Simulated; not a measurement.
**O_N (−1) in a 72-atom cell of AlN (P6_3mc)**

One charge state (−1) of a substitutional impurity in AlN (P6_3mc), run in a cell of 72 host atoms with 1 N taken out and 1 O put in.

Calculated with an electronic-structure code; plane-wave PAW DFT, r2SCAN; relaxation and single points of a defect supercell at fixed charge in a uniform background.

## Step 1: The structure

The cell holds 72 atoms: 36 Al, 35 N and 1 O. Its edges and angles: a = 9.320 Å, b = 9.320 Å, c = 9.956 Å, α = 90.0°, β = 90.0°, γ = 120.0°. It derives from AlN (space group P6_3mc). Nearest the centre at fractional (0.556, 0.444, 0.440): O35 at 0.00 Å, Al26 at 1.89 Å, Al58 at 1.89 Å, Al34 at 1.89 Å, Al33 at 1.90 Å, N28 at 3.07 Å, N32 at 3.07 Å, N60 at 3.07 Å. The cell carries charge −1.

Coordinates:

```xyz
72
Lattice="9.3196 0.0000 0.0000 -4.6598 8.0710 0.0000 0.0000 0.0000 9.9565" Properties=species:S:1:pos:R:3 pbc="T T T"
Al    1.5533    0.8968    2.4852
Al    0.0000    1.7936    4.9743
N     1.5533    0.8968    4.3848
N     0.0000    1.7936    1.8957
Al    1.5533    0.8968    7.4634
Al    0.0000    1.7936    9.9525
N     1.5533    0.8968    9.3631
N     0.0000    1.7936    6.8739
Al    0.0000    3.5871    2.4852
Al   -1.5533    4.4839    4.9743
N     0.0000    3.5871    4.3848
N    -1.5533    4.4839    1.8957
Al    0.0000    3.5871    7.4634
Al   -1.5533    4.4839    9.9525
N     0.0000    3.5871    9.3631
N    -1.5533    4.4839    6.8739
Al   -1.5533    6.2774    2.4852
Al   -3.1065    7.1742    4.9743
N    -1.5533    6.2774    4.3848
N    -3.1065    7.1742    1.8957
Al   -1.5533    6.2774    7.4634
Al   -3.1065    7.1742    9.9525
N    -1.5533    6.2774    9.3631
N    -3.1065    7.1742    6.8739
Al    4.6598    0.8968    2.4852
Al    3.1065    1.7936    4.9743
N     4.6598    0.8968    4.3848
N     3.1065    1.7936    1.8957
Al    4.6598    0.8968    7.4634
Al    3.1065    1.7936    9.9525
N     4.6598    0.8968    9.3631
N     3.1065    1.7936    6.8739
Al    3.1065    3.5871    2.4852
Al    1.5533    4.4839    4.9743
O     3.1065    3.5871    4.3848
N     1.5533    4.4839    1.8957
Al    3.1065    3.5871    7.4634
Al    1.5533    4.4839    9.9525
N     3.1065    3.5871    9.3631
N     1.5533    4.4839    6.8739
Al    1.5533    6.2774    2.4852
Al    0.0000    7.1742    4.9743
N     1.5533    6.2774    4.3848
N     0.0000    7.1742    1.8957
Al    1.5533    6.2774    7.4634
Al    0.0000    7.1742    9.9525
N     1.5533    6.2774    9.3631
N     0.0000    7.1742    6.8739
Al    7.7663    0.8968    2.4852
Al    6.2130    1.7936    4.9743
N     7.7663    0.8968    4.3848
N     6.2130    1.7936    1.8957
Al    7.7663    0.8968    7.4634
Al    6.2130    1.7936    9.9525
N     7.7663    0.8968    9.3631
N     6.2130    1.7936    6.8739
Al    6.2130    3.5871    2.4852
Al    4.6598    4.4839    4.9743
N     6.2130    3.5871    4.3848
N     4.6598    4.4839    1.8957
Al    6.2130    3.5871    7.4634
Al    4.6598    4.4839    9.9525
N     6.2130    3.5871    9.3631
N     4.6598    4.4839    6.8739
Al    4.6598    6.2774    2.4852
Al    3.1065    7.1742    4.9743
N     4.6598    6.2774    4.3848
N     3.1065    7.1742    1.8957
Al    4.6598    6.2774    7.4634
Al    3.1065    7.1742    9.9525
N     4.6598    6.2774    9.3631
N     3.1065    7.1742    6.8739
```

The host's dielectric constants go in as inputs: (4.49, 4.49, 4.72) for the electrons alone, (8.15, 8.15, 9.65) with the ions, computed on the host (DFPT, PBEsol, on the r2SCAN cell), and a cell off the functional's own equilibrium shifts the ionic part.

The cell's shortest repeat is 9.3 Å.

## Step 2: Relaxation, r2SCAN

Random displacements of about 0.05 Å break the site symmetry at the start, so that the relaxation can reach a distorted minimum if there is one. Forces are taken at one point at (¼, ¼, ¼). The cell holds 1 electron more than the neutral one, with a uniform background that keeps it neutral on the whole.

qm1.relax/input.yaml reads:

```yaml
crystal:
  lattice:
    - [9.31956554, 9.0e-08, 0.0]
    - [-4.65978284, 8.07098046, 0.0]
    - [0.0, 0.0, 9.95647772]
  atoms:
    - { symbol: Al, position: [0.22222222, 0.11111111, 0.24960167] }
    - { symbol: Al, position: [0.11111111, 0.22222222, 0.49960167] }
    - { symbol: "N", position: [0.22222222, 0.11111111, 0.44039833] }
    - { symbol: "N", position: [0.11111111, 0.22222222, 0.19039833] }
    - { symbol: Al, position: [0.22222222, 0.11111111, 0.74960167] }
    - { symbol: Al, position: [0.11111111, 0.22222222, 0.99960167] }
    - { symbol: "N", position: [0.22222222, 0.11111111, 0.94039833] }
    - { symbol: "N", position: [0.11111111, 0.22222222, 0.69039833] }
    - { symbol: Al, position: [0.22222222, 0.44444444, 0.24960167] }
    - { symbol: Al, position: [0.11111111, 0.55555556, 0.49960167] }
    - { symbol: "N", position: [0.22222222, 0.44444444, 0.44039833] }
    - { symbol: "N", position: [0.11111111, 0.55555556, 0.19039833] }
    - { symbol: Al, position: [0.22222222, 0.44444444, 0.74960167] }
    - { symbol: Al, position: [0.11111111, 0.55555556, 0.99960167] }
    - { symbol: "N", position: [0.22222222, 0.44444444, 0.94039833] }
    - { symbol: "N", position: [0.11111111, 0.55555556, 0.69039833] }
    - { symbol: Al, position: [0.22222222, 0.77777778, 0.24960167] }
    - { symbol: Al, position: [0.11111111, 0.88888889, 0.49960167] }
    - { symbol: "N", position: [0.22222222, 0.77777778, 0.44039833] }
    - { symbol: "N", position: [0.11111111, 0.88888889, 0.19039833] }
    - { symbol: Al, position: [0.22222222, 0.77777778, 0.74960167] }
    - { symbol: Al, position: [0.11111111, 0.88888889, 0.99960167] }
    - { symbol: "N", position: [0.22222222, 0.77777778, 0.94039833] }
    - { symbol: "N", position: [0.11111111, 0.88888889, 0.69039833] }
    - { symbol: Al, position: [0.55555556, 0.11111111, 0.24960167] }
    - { symbol: Al, position: [0.44444444, 0.22222222, 0.49960167] }
    - { symbol: "N", position: [0.55555556, 0.11111111, 0.44039833] }
    - { symbol: "N", position: [0.44444444, 0.22222222, 0.19039833] }
    - { symbol: Al, position: [0.55555556, 0.11111111, 0.74960167] }
    - { symbol: Al, position: [0.44444444, 0.22222222, 0.99960167] }
    - { symbol: "N", position: [0.55555556, 0.11111111, 0.94039833] }
    - { symbol: "N", position: [0.44444444, 0.22222222, 0.69039833] }
    - { symbol: Al, position: [0.55555556, 0.44444444, 0.24960167] }
    - { symbol: Al, position: [0.44444444, 0.55555556, 0.49960167] }
    - { symbol: O, position: [0.55555556, 0.44444444, 0.44039833] }
    - { symbol: "N", position: [0.44444444, 0.55555556, 0.19039833] }
    - { symbol: Al, position: [0.55555556, 0.44444444, 0.74960167] }
    - { symbol: Al, position: [0.44444444, 0.55555556, 0.99960167] }
    - { symbol: "N", position: [0.55555556, 0.44444444, 0.94039833] }
    - { symbol: "N", position: [0.44444444, 0.55555556, 0.69039833] }
    - { symbol: Al, position: [0.55555556, 0.77777778, 0.24960167] }
    - { symbol: Al, position: [0.44444444, 0.88888889, 0.49960167] }
    - { symbol: "N", position: [0.55555556, 0.77777778, 0.44039833] }
    - { symbol: "N", position: [0.44444444, 0.88888889, 0.19039833] }
    - { symbol: Al, position: [0.55555556, 0.77777778, 0.74960167] }
    - { symbol: Al, position: [0.44444444, 0.88888889, 0.99960167] }
    - { symbol: "N", position: [0.55555556, 0.77777778, 0.94039833] }
    - { symbol: "N", position: [0.44444444, 0.88888889, 0.69039833] }
    - { symbol: Al, position: [0.88888889, 0.11111111, 0.24960167] }
    - { symbol: Al, position: [0.77777778, 0.22222222, 0.49960167] }
    - { symbol: "N", position: [0.88888889, 0.11111111, 0.44039833] }
    - { symbol: "N", position: [0.77777778, 0.22222222, 0.19039833] }
    - { symbol: Al, position: [0.88888889, 0.11111111, 0.74960167] }
    - { symbol: Al, position: [0.77777778, 0.22222222, 0.99960167] }
    - { symbol: "N", position: [0.88888889, 0.11111111, 0.94039833] }
    - { symbol: "N", position: [0.77777778, 0.22222222, 0.69039833] }
    - { symbol: Al, position: [0.88888889, 0.44444444, 0.24960167] }
    - { symbol: Al, position: [0.77777778, 0.55555556, 0.49960167] }
    - { symbol: "N", position: [0.88888889, 0.44444444, 0.44039833] }
    - { symbol: "N", position: [0.77777778, 0.55555556, 0.19039833] }
    - { symbol: Al, position: [0.88888889, 0.44444444, 0.74960167] }
    - { symbol: Al, position: [0.77777778, 0.55555556, 0.99960167] }
    - { symbol: "N", position: [0.88888889, 0.44444444, 0.94039833] }
    - { symbol: "N", position: [0.77777778, 0.55555556, 0.69039833] }
    - { symbol: Al, position: [0.88888889, 0.77777778, 0.24960167] }
    - { symbol: Al, position: [0.77777778, 0.88888889, 0.49960167] }
    - { symbol: "N", position: [0.88888889, 0.77777778, 0.44039833] }
    - { symbol: "N", position: [0.77777778, 0.88888889, 0.19039833] }
    - { symbol: Al, position: [0.88888889, 0.77777778, 0.74960167] }
    - { symbol: Al, position: [0.77777778, 0.88888889, 0.99960167] }
    - { symbol: "N", position: [0.88888889, 0.77777778, 0.94039833] }
    - { symbol: "N", position: [0.77777778, 0.88888889, 0.69039833] }
  host:
    repeats: [3, 3, 2]
    atoms:
      - { symbol: Al, position: [0.66666667, 0.33333333, 0.49920333] }
      - { symbol: Al, position: [0.33333333, 0.66666667, 0.99920333] }
      - { symbol: "N", position: [0.66666667, 0.33333333, 0.88079667] }
      - { symbol: "N", position: [0.33333333, 0.66666667, 0.38079667] }
total_charge: -1
basis:
  ecutwfc: 500
  xc_grid: 2
hamiltonian:
  xc: r2scan
  pseudopotentials: { kind: paw, paw: { folder: soft_1 } }
kpoints:
  mp_grid: { grid: [1, 1, 1], shift: [0.25, 0.25, 0.25] }
scf:
  occupations: { method: fixed }
  max_iter: 100
output:
  forces: true
  charged_corrections:
    epsilon: [4.49, 4.49, 4.72]
    static_epsilon: [8.15, 8.15, 9.65]
    defect_position: [0.555556, 0.444444, 0.440398]
relax:
  f_tol: 0.02
  max_steps: 80
  random_displacement: { amplitude: 0.05, seed: 2517 }
checkpoint:
  write: "../qm1.relax.run"
  compress: false
  write_wavefunctions: true
  write_every: 100000
```

On the command line:

```
$ dft run input.yaml --threads 4 --pin off --max-ram 7536MiB --backend cpu --events-out ev --progress --plain --runs-dir out
```

Numbers of over 12 decimals in the logs are rounded to 6 here.

Log:

```text
[... repeated set-up lines and file paths are left out, and long positions are rounded to six places ...]
Engine: dft, x86_64-unknown-linux-gnu
Pseudopotentials: kind: paw
Pseudopotential: Al, paw, valence charge 3, recommended cutoff 500 eV (meta_gga), soft_1/Al.paw
Pseudopotential: N, paw, valence charge 5, recommended cutoff 500 eV (meta_gga), soft_1/N.paw
Pseudopotential: O, paw, valence charge 6, recommended cutoff 500 eV (meta_gga), soft_1/O.paw
Functional definition: r2SCAN
  parameter k0 = 0.174
  parameter k1 = 0.065
  parameter a1 = 4.9479
  exchange = r2scan_x(k0 = k0, k1 = k1, a1 = a1)
  correlation = r2scan_c
Crystal: 72 atoms, lattice volume = 748.907 Å³
Basis set: ecut = 500 eV, 18913 PW (Γ), exchange–correlation on 144×144×150 points (8 copies of the dense FFT grid, shifted against one another)
Bands: 217, of which v1, the nominal top of the filled ones, is band 145 counted from 1 (144 counted from 0)
Symmetry: 1 space group operations
k-points: 1
Non-local potential: Al, projectors of the file, l = 0: 2, l = 1: 2, l = 2: 1
Non-local potential: N, projectors of the file, l = 0: 2, l = 1: 2, l = 2: 1
Non-local potential: O, projectors of the file, l = 0: 2, l = 1: 2, l = 2: 1
PAW form: soft (Blöchl's): semilocal exchange-correlation on the pseudo side does not see the compensation charge
PAW frozen core: Al, regenerated for the run's functional (the file was generated under x = pbe(κ = 0.804, μ = 0.219515), c = pbe(β = 0.066725))
PAW frozen core: N, regenerated for the run's functional (the file was generated under x = pbe(κ = 0.804, μ = 0.219515), c = pbe(β = 0.066725))
PAW frozen core: O, regenerated for the run's functional (the file was generated under x = pbe(κ = 0.804, μ = 0.219515), c = pbe(β = 0.066725))
PAW one-centre angular grid: Al, 302 points (default); XC on 160 Gauss nodes
PAW one-centre angular grid: N, 302 points (default); XC on 160 Gauss nodes
PAW one-centre angular grid: O, 302 points (default); XC on 160 Gauss nodes
Initial density: superposition of atomic densities (chi_scale 0.1, normalization cell, long waves kept (reshape's long-wave potential 0.19 eV rms))
Initial wavefunctions: pseudopotential atomic-orbital guess
Functional: x = r2scan, c = r2scan; τ floored in thin density (d = 2e-4 eV/Å³)
SCF iter   1: F=—  HF=-33628.983132 eV  |F-HF|=—  |Δ(HF+E_count)|=         —  Δρ=1.33e-1  dr2=1.68e2  dr2_τ=1.92e1  ethr=3.10e-3  ⟨swp⟩=4.0  Hψ=688  notcnv=0  defer=68
preconditioner: auto → Resta (q_TF=auto, 2.329 Å⁻¹)  ε∞=3.3  [insulator: Δε(μ)=0.710 eV  Ē_g=15.266 eV  n_scr=156 (ndim 8)  ℏωp=23.1 eV  f_vac=0.000  ε∞_Penn≈3.3]
SCF iter   2: F=—  HF=-33588.457236 eV  |F-HF|=—  |Δ(HF+E_count)|=    4.05e1  Δρ=4.72e-2  dr2=1.10e1  dr2_τ=3.81e0  ethr=3.10e-3  ⟨swp⟩=4.0  Hψ=475  notcnv=0  defer=66
SCF iter   3: F=—  HF=-33591.895349 eV  |F-HF|=—  |Δ(HF+E_count)|=    3.44e0  Δρ=2.44e-2  dr2=2.88e0  dr2_τ=1.66e-1  ethr=3.10e-3  ⟨swp⟩=2.0  Hψ=376  notcnv=0  defer=66
SCF iter   4: F=—  HF=-33592.316345 eV  |F-HF|=—  |Δ(HF+E_count)|=   4.21e-1  Δρ=8.57e-3  dr2=5.61e-1  dr2_τ=6.15e-2  ethr=9.93e-4  ⟨swp⟩=3.0  Hψ=303  notcnv=0  defer=70
SCF iter   5: F=—  HF=-33592.213504 eV  |F-HF|=—  |Δ(HF+E_count)|=   1.03e-1  Δρ=1.57e-3  dr2=1.38e-2  dr2_τ=1.47e-3  ethr=1.93e-4  ⟨swp⟩=2.0  Hψ=372  notcnv=0  defer=70
SCF iter   6: F=—  HF=-33592.214889 eV  |F-HF|=—  |Δ(HF+E_count)|=   1.39e-3  Δρ=4.91e-4  dr2=2.32e-3  dr2_τ=1.78e-4  ethr=4.75e-6  ⟨swp⟩=3.0  Hψ=263  notcnv=0  defer=70
SCF iter   7: F=—  HF=-33592.214445 eV  |F-HF|=—  |Δ(HF+E_count)|=   4.44e-4  Δρ=1.65e-4  dr2=2.26e-4  dr2_τ=1.80e-5  ethr=7.98e-7  ⟨swp⟩=2.0  Hψ=364  notcnv=0  defer=70
SCF iter   8: F=—  HF=-33592.214448 eV  |F-HF|=—  |Δ(HF+E_count)|=   3.50e-6  Δρ=3.90e-5  dr2=1.02e-5  dr2_τ=1.66e-6  ethr=7.79e-8  ⟨swp⟩=2.0  Hψ=296  notcnv=0  defer=70
SCF iter   9: F=-33592.214448 eV  HF=-33592.214448 eV  |F-HF|=4.46e-7  |Δ(HF+E_count)|=   5.06e-8  Δρ=1.39e-5  dr2=1.42e-6  dr2_τ=1.61e-7  ethr=3.45e-9  ⟨swp⟩=4.0  Hψ=512  notcnv=0
SCF 1 converged in 9 iterations: F = -33592.214448 eV  dr2 = 1.42e-6
  greatest PAW one-centre occupation: 0.889 electrons in one spin orbital (limit 2), on the O atom at site 34 (counted from 0), in its partial waves of l = 0
relax step   1: F+E_penalty+E_count = -33592.21444792 eV  Δ(F+E_penalty+E_count) = +0.000e0 eV  max|allowed force component| = 2.232e0 eV/Å  Δτ_max = 0.0000 Å  (9 SCF iters, dr2 threshold 1.00e-5 eV, accepted)
[...]
relax step   2: F+E_penalty+E_count = -33593.64971959 eV  Δ(F+E_penalty+E_count) = -1.435e0 eV  max|allowed force component| = 1.288e0 eV/Å  Δτ_max = 0.0539 Å  (6 SCF iters, dr2 threshold 1.00e-4 eV, accepted)
relax step   3: F+E_penalty+E_count = -33594.77476510 eV  Δ(F+E_penalty+E_count) = -1.125e0 eV  max|allowed force component| = 2.467e0 eV/Å  Δτ_max = 0.1337 Å  (6 SCF iters, dr2 threshold 1.00e-4 eV, accepted)
relax step   4: F+E_penalty+E_count = -33595.22313155 eV  Δ(F+E_penalty+E_count) = -4.484e-1 eV  max|allowed force component| = 1.812e0 eV/Å  Δτ_max = 0.1754 Å  (6 SCF iters, dr2 threshold 1.00e-4 eV, accepted)
[...]
relax step  10: F+E_penalty+E_count = -33595.74374264 eV  Δ(F+E_penalty+E_count) = +1.645e-1 eV  max|allowed force component| = 1.013e0 eV/Å  Δτ_max = 0.2000 Å  (6 SCF iters, dr2 threshold 1.00e-4 eV, rejected (line search))
relax step  11: F+E_penalty+E_count = -33595.93804390 eV  Δ(F+E_penalty+E_count) = -2.977e-2 eV  max|allowed force component| = 5.585e-1 eV/Å  Δτ_max = 0.1000 Å  (8 SCF iters, accepted)
relax step  12: F+E_penalty+E_count = -33595.96946423 eV  Δ(F+E_penalty+E_count) = -3.142e-2 eV  max|allowed force component| = 1.486e-1 eV/Å  Δτ_max = 0.0389 Å  (4 SCF iters, dr2 threshold 1.00e-4 eV, accepted)
relax step  13: F+E_penalty+E_count = -33595.97096183 eV  Δ(F+E_penalty+E_count) = -1.498e-3 eV  max|allowed force component| = 8.072e-2 eV/Å  Δτ_max = 0.0093 Å  (5 SCF iters, dr2 threshold 1.56e-6 eV, accepted)
relax step  14: F+E_penalty+E_count = -33595.97134606 eV  Δ(F+E_penalty+E_count) = -3.842e-4 eV  max|allowed force component| = 1.910e-2 eV/Å  Δτ_max = 0.0031 Å  (4 SCF iters, dr2 threshold 4.62e-7 eV, accepted)
[...]
relax step  15: F+E_penalty+E_count = -33595.97134611 eV  Δ(F+E_penalty+E_count) = -4.314e-8 eV  max|allowed force component| = 1.918e-2 eV/Å  Δτ_max = 0.0000 Å  (2 SCF iters, accepted)
NSCF: frozen V_eff on 1 k-points
the band table was solved once a step of the walk had ended and its energy, with any forces and stress, was formed, with the checks that follow a solve (1165 applications of the Hamiltonian). They found nothing against the state; [...]
iter 1 solved again at ethr=2.28e-11 eV; its pass at ethr=3.10e-3 eV (dr2=6.60e-8 eV) is discarded
SCF iter   1: F=—  HF=-33595.971346 eV  |F-HF|=—  |Δ(HF+E_count)|=         —  Δρ=3.49e-6  dr2=6.60e-8  dr2_τ=3.11e-9  ethr=2.28e-11  ⟨swp⟩=1.0  Hψ=604  notcnv=0
SCF iter   2: F=-33595.971346 eV  HF=-33595.971346 eV  |F-HF|=9.99e-9  |Δ(HF+E_count)|=   1.81e-8  Δρ=2.07e-6  dr2=2.52e-8  dr2_τ=8.95e-10  ethr=2.27e-11  ⟨swp⟩=3.0  Hψ=511  notcnv=0
SCF 16 converged in 2 iterations: F = -33595.971346 eV  dr2 = 2.52e-8
NSCF: frozen V_eff on 1 k-points
the band table was solved once a step of the walk had ended and its energy, with any forces and stress, was formed, with the checks that follow a solve (795 applications of the Hamiltonian). They found nothing against the state; [...]
SCF converged after 2 iterations
Free energy (F): -33595.971346 eV
Harris-Foulkes:  -33595.971346 eV  (|F-HF|=9.99e-9)
Internal energy: -33595.971346 eV  (E = F + TS)
E sigma→0 (E₀):  -33595.971346 eV
Fermi energy:    10.057210 eV
--- Per-component energies (eV) ---
  E_band       = 408.933861
  E_kinetic    = 5740.042640
  E_local      = -7818.247628  (includes V_loc(G=0)·N_el)
  E_nonlocal   = 1590.808446
  E_hartree    = 2928.911884
  E_xc         = -3489.675269
  E_vxc        = -4278.769086  (∫ρ·V_xc dr)
  E_paw        = -21816.087696  (= ΣΔE_a)
  E_vpaw       = -911.847547  (= ΣTr[D̂ρ^β])
  E_aug_tail   = 0.000654  (compensation charges beyond the density's cutoff)
  E_vtau       = 229.122718  (kinetic-family band-sum trace: ∫τ·v_τ [+ j·A + Jᵃ·Aᵃ] dr)
  E_ewald      = -10728.493777
  E_core_change = -3.230601  (= ΣΔE_core)
  E_smearing   = -0.000000  (= −TS)
  E_closure    = 0.000000  (closes the sum)
  E_deformation_potential = -17.226904  (in the stress; not in F)
  Σ components = -33595.971346   (vs F -33595.971346, Δ=0.00e0)
--- Forces (eV/Å), atoms counted from 1 ---
  atom   1  Al    -0.00514307    -0.00223702     0.00237443
  atom   2  Al     0.00046329     0.00264856    -0.00189627
  [... 23 atoms left out ...]
  atom  26  Al    -0.00621778    -0.00529499    -0.00565321
  [... 1 atom left out ...]
  atom  28  N      0.00231861     0.00336423     0.00233021
  [... 3 atoms left out ...]
  atom  32  N      0.00105502    -0.00013666    -0.00499948
  atom  33  Al     0.00451215     0.00535143    -0.00907244
  atom  34  Al     0.00405037     0.00039767    -0.00301140
  atom  35  O      0.00807269    -0.00179181     0.01870157
  [... 4 atoms left out ...]
  atom  40  N     -0.00434384    -0.00062296    -0.00017349
  [... 17 atoms left out ...]
  atom  58  Al    -0.00771635    -0.00106803    -0.00501522
  [... 1 atom left out ...]
  atom  60  N     -0.00031667     0.00041809    -0.00146285
  [... 3 atoms left out ...]
  atom  64  N      0.00309136    -0.00044077     0.00032652
  [... 8 atoms left out ...]
  max |Σ_I F_I| component: 3.52e-2 eV/Å
--- Charged-cell corrections in eV (Makov–Payne, q = -1.000 e, ε = [8.150, 8.150, 9.650]) ---
  F (periodic)     = -33595.971346  (uncorrected; the corrections below are reported, never added to it)
  E_corr1          = +0.262777  (monopole, q²α_M/2ε̄L, of the cell on which ε is isotropic)
  F Makov-Payne    = -33595.708569  (F + E_corr1; no measured alignment; for a localised charge, not one spread in a band: unchecked)
  no potential alignment in this run, which stands beside a crystal: run the host's input off dft write-host-input, and read the two finished runs by dft place-levels (neither reads a slab, a wire or a sheet, whose cell leaves a vacuum)
--- Band table (eV) ---
  k-point 0: bands = ["-12.0057", "-8.7590", "-8.4824", "-8.3933", [... 209 left out ...] "17.8119", "17.8714", "18.1282", "18.2054"]
--- Relaxed structure (15 steps of the walk, 14 accepted, 0 SCFs on fresh bases) ---
  F+E_penalty+E_count = -33595.97134611 eV   max|allowed force component| = 1.918e-2 eV/Å
  atoms:
    - { symbol: Al, position: [0.224588, 0.112641, 0.252895] }
    - { symbol: Al, position: [0.111223, 0.222698, 0.499197] }
    [... 23 atoms left out ...]
    - { symbol: Al, position: [0.450868, 0.234636, 0.498988] }
    [... 1 atom left out ...]
    - { symbol: N, position: [0.441684, 0.214212, 0.179183] }
    [... 3 atoms left out ...]
    - { symbol: N, position: [0.443526, 0.220277, 0.692246] }
    - { symbol: Al, position: [0.543596, 0.438722, 0.225584] }
    - { symbol: Al, position: [0.452133, 0.550289, 0.499296] }
    - { symbol: O, position: [0.466329, 0.399820, 0.389169] }
    [... 4 atoms left out ...]
    - { symbol: N, position: [0.443377, 0.557080, 0.692536] }
    [... 17 atoms left out ...]
    - { symbol: Al, position: [0.773377, 0.554434, 0.518496] }
    [... 1 atom left out ...]
    - { symbol: N, position: [0.772875, 0.553237, 0.189363] }
    [... 3 atoms left out ...]
    - { symbol: N, position: [0.796941, 0.565388, 0.709286] }
    [... 8 atoms left out ...]
```

The job ended after 3.1 min (4 threads of Intel Xeon Platinum 8259CL at 2.50GHz (Skylake/Cascade Lake), shared host; peak memory 1.7 GiB).

(Part 1 of 2 ends here.)

[Logs are printed without paths, hosts, clocks, repeated set-up lines and the standing remarks that a program may print on its own settings, such as how far it seeks lower states.]

[Hosts, paths, dates, database ids (printed as entryN), source tags and the programs' standing remarks are cut or masked in the printed files.]

[A defect's name tells the site on which it was built; relaxed atoms can leave that site.]

[For some hosts the program warned that the k-mesh of the response run may be too coarse for force constants and the static dielectric constant; such warnings are not shown here.]
